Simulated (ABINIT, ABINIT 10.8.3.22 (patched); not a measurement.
## A GW run on Diamond (Fd-3m, 2 atoms a cell) in ABINIT, with inputs changed

Aim: change inputs of a GW run on Diamond (Fd-3m, 2 atoms a cell) and see what moves.

Program: ABINIT 10.8.3.22 (patched build). Level of theory: PBE and many-body steps on it, plane waves. Results are calculated unless marked as measured.

This is a report of a sequence of runs, with most program output left out.

## (1) Set-up

It takes space group Fd-3m (No. 227, cubic). The conventional cell has a = 3.567 Å, b = 3.567 Å, c = 3.567 Å, α = 90.00°, β = 90.00°, γ = 90.00°. Nearest to C lie 4 C at 1.54 Å.

The cell and positions come from the Crystallography Open Database and are kept as given unless a step says otherwise.

## (2) Screening, 6×6×6 mesh, 37 bands, screening to 152.4 eV

This step: ABINIT 10.8.3.22 (patched build); RPA screening on PBE, plane waves, norm-conserving pseudopotentials.

The RPA dielectric matrix is built and inverted for each q.

File run.abi:

```
acell 3*1.0 Angstrom
rprim 
  -0.000000000000 1.783370000000 1.783370000000
  1.783370000000 -0.000000000000 1.783370000000
  1.783370000000 1.783370000000 0.000000000000
ntypat 1
znucl 6
natom 2
typat 1 1
xred 
  -0.000000000000 0.000000000000 0.000000000000
  0.250000000000 0.250000000000 0.250000000000
pp_dirpath "pseudos"
pseudos "C.upf"
ecut 37
ngkpt 6 6 6
nshiftk 1
shiftk 0 0 0
kptopt 1
chksymbreak 0
istwfk *1
occopt 1
irdwfk 1
optdriver 3
nband 37
ecuteps 5.6
inclvkb 2
awtr 1
symchi 1
indata_prefix "in"
outdata_prefix "out"
tmpdata_prefix "tmp"
```

On the command line:

```
> abinit run.abi > log
```

Elapsed: 15 s, on 1 MPI rank of Arm Neoverse V2, shared host; peak memory 0.14 GiB.

Numbers from this step:

```yaml
eps_infinity_with_local_fields_on_this_mesh_along_the_program_s_q_direction: 5.751
the_same_without_local_fields: 6.184
plasma_frequency: 31.18 eV
plane_waves_in_the_screening_matrix: 59
```

Local fields lower ε∞ by 7 %. On a Γ-centred mesh this coarse the value itself is usually too large, while a short band sum pulls it down.

## (3) Base

The self-energy is evaluated for the states that the input lists, and the levels follow from it, in one-shot runs by the linearised quasiparticle equation.

This step: G0W0 on PBE, plane waves, norm-conserving pseudopotentials.

Changes to run.abi since step 2:

```diff
@@ -23,8 +23,17 @@
 irdwfk 1
-optdriver 3
+optdriver 4
 nband 37
+gwcalctyp 0
+ecutsigx 37
+symsigma 1
+nkptgw 2
+kptgw 
+  0.0000000000 0.0000000000 0.0000000000
+  0.3333333333 0.3333333333 0.0000000000
+bdgw 
+  2 7
+  3 6
 ecuteps 5.6
-inclvkb 2
-awtr 1
-symchi 1
+irdscr 1
+ppmodel 1
 indata_prefix "in"
```

On the command line:

```
> abinit run.abi > log
```

Wall time 3.4 s (1 MPI rank); peak memory 0.15 GiB.

Numbers from this step:

* G0W0 gap on the points computed: 5.466 eV
* starting gap on the mesh: 4.207 eV
* k of the valence top: 0, 0, 0
* k of the conduction bottom: 0.3333, 0.3333, 0
* Z at the valence top: 0.832
* Z at the conduction bottom: 0.842
* least direct G0W0 gap on the computed points: 7.367 eV

The gap on the mesh goes from 4.21 eV to 5.47 eV, a correction of +1.26 eV.

## (4) Coulomb singularity

Changes to run.abi since step 3:

```diff
@@ -38,2 +38,3 @@
 ppmodel 1
+gw_icutcoul 3
 indata_prefix "in"
```

On the command line:

```
> abinit run.abi > log
```

Run time: 3.3 s. Hardware: 1 MPI rank; peak memory 0.15 GiB.

This step gave:

```
G0W0 gap on the points computed              : 5.401 eV
starting gap on the mesh                     : 4.207 eV
k of the valence top                         : 0, 0, 0
k of the conduction bottom                   : 0.3333, 0.3333, 0
Z at the valence top                         : 0.837
Z at the conduction bottom                   : 0.846
least direct G0W0 gap on the computed points : 7.303 eV
```

Against G0W0 in ABINIT (6×6×6 mesh, 37 bands, screening to 152.4 eV, Godby-Needs plasmon pole), the gap moves by −0.065 eV.

## (5) Side by side

Times are wall times on 1 MPI rank of Arm Neoverse V2, shared host, good to a factor of about two. A run's time includes the screening step that it read.

```csv
run,mesh,bands,screening cutoff (eV),DFT gap (eV),gap on the mesh (eV),direct (eV),ε∞ used,time
base,6×6×6,37,152.4,4.207,5.466,7.367,5.75,19 s
Coulomb singularity,6×6×6,37,152.4,4.207,5.401,7.303,5.75,19 s
```

## (6) Summary of results

- base: 5.466 eV
- Coulomb singularity: 5.401 eV
- known limits: not at the basis limit; coarse k mesh

In words: Coulomb singularity: −0.065 eV against base (keys changed: gw_icutcoul). Bands and cutoff are finite, so the gap is not at the basis limit. The miss can reach some tenths of an eV and take either sign; the mesh is an error of its own. In the G0W0 runs levels were corrected at 2 k points alone, so a gap called «on the mesh» is the least over those, and an edge elsewhere would be missed. The 6×6×6 mesh is coarse for this cell, which bears on the long-range parts of exchange and screening.

[Paths, hosts, dates, memory and timing lines, banners, echoed tables and standing remarks are left out of the program output.]

[Logs are printed without paths, hosts, clocks, repeated set-up lines and the standing remarks that a program may print on its own settings, such as how far it seeks lower states.]

[Runs of the session that timed out or met a known fault of the program may be left out.]

[Hosts, paths, dates, database ids (printed as entryN), source tags and the programs' standing remarks are cut or masked in the printed files.]

[G0W0 gaps are taken among the corrected bands and points alone; a level outside them can change the order at an edge.]

[Where the unnamed code stands beside ABINIT at settings called matched, ABINIT's density can come from a denser mesh and the files from another edition; pairs whose starting gaps differed by over 0.03 eV were left out, so agreement reads better than it is.]
